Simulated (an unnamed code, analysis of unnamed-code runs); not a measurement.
# Calculated records

### AlN (P6_3mc):Mg_Al (−1), core-level shifts

The cell holds 72 atoms: 35 Al, 36 N and 1 Mg. Its edges and angles: a = 9.389 Å, b = 9.389 Å, c = 10.035 Å, α = 90.0°, β = 90.0°, γ = 120.0°. It derives from AlN (space group P6_3mc). Nearest the centre at fractional (0.444, 0.556, 0.500): Mg34 at 0.01 Å, N35 at 2.03 Å, N43 at 2.03 Å, N11 at 2.03 Å, N40 at 2.06 Å, Al37 at 3.10 Å, Al33 at 3.10 Å, Al45 at 3.10 Å.

```yaml
method: plane-wave PAW DFT, PBE; single point of a charged defect supercell with a full core hole on one atom; PAW set soft_1 (and 1 further level or step)
program: the unnamed code and analysis of the unnamed code runs 0.2.0
settings_of_one_run: cutoff 420 eV, 1×1×1 k-mesh, smearing width 0.01 eV, host energy dense -462.13 eV/atom, host miss at planned k 0.0460777 eV/atom, planned k 1x1x1 Gamma-centred, hole atom 66, distance 3.661 Å, PAW set soft 1, cell from the host's, relaxed in a run of its own
cost: 7 runs, 66 s in all on 4 threads of Arm Neoverse V2, shared host (the runs of this entry)
notes: The run is spin-polarised, with a total moment of 0.00 μB a cell (absolute 0.35). One k-point samples the zone, so gaps and level spacings can miss the band edges. The program’s warnings: structure snapped to symmetry. Limits: sampling at the zone centre alone can move energies of charged and open-shell states by tenths of an eV or more in cells of this size; PBE makes the gap too small and tends to spread out bound carriers.
shift_of_n_1s_on_n35_2p0_a_from_the_centre: -0.80 eV
shift_of_al_2p_on_al37_3p1_a_from_the_centre: -0.24 eV
shift_of_n_1s_on_n36_3p1_a_from_the_centre: -0.14 eV
shift_of_n_1s_on_n67_3p7_a_from_the_centre: -0.09 eV
```

The largest shift is -0.80 eV, on N35: a lower binding energy, as for an atom that has gained charge or whose hole is screened by the defect's electrons. Total-energy differences hold the final-state screening. The far atom is only some ångströms off, so it stands for the bulk roughly; holes see their images.

[Logs are printed without paths, hosts, clocks, repeated set-up lines and the standing remarks that a program may print on its own settings, such as how far it seeks lower states.]

[Hosts, paths, dates, database ids (printed as entryN), source tags and the programs' standing remarks are cut or masked in the printed files.]
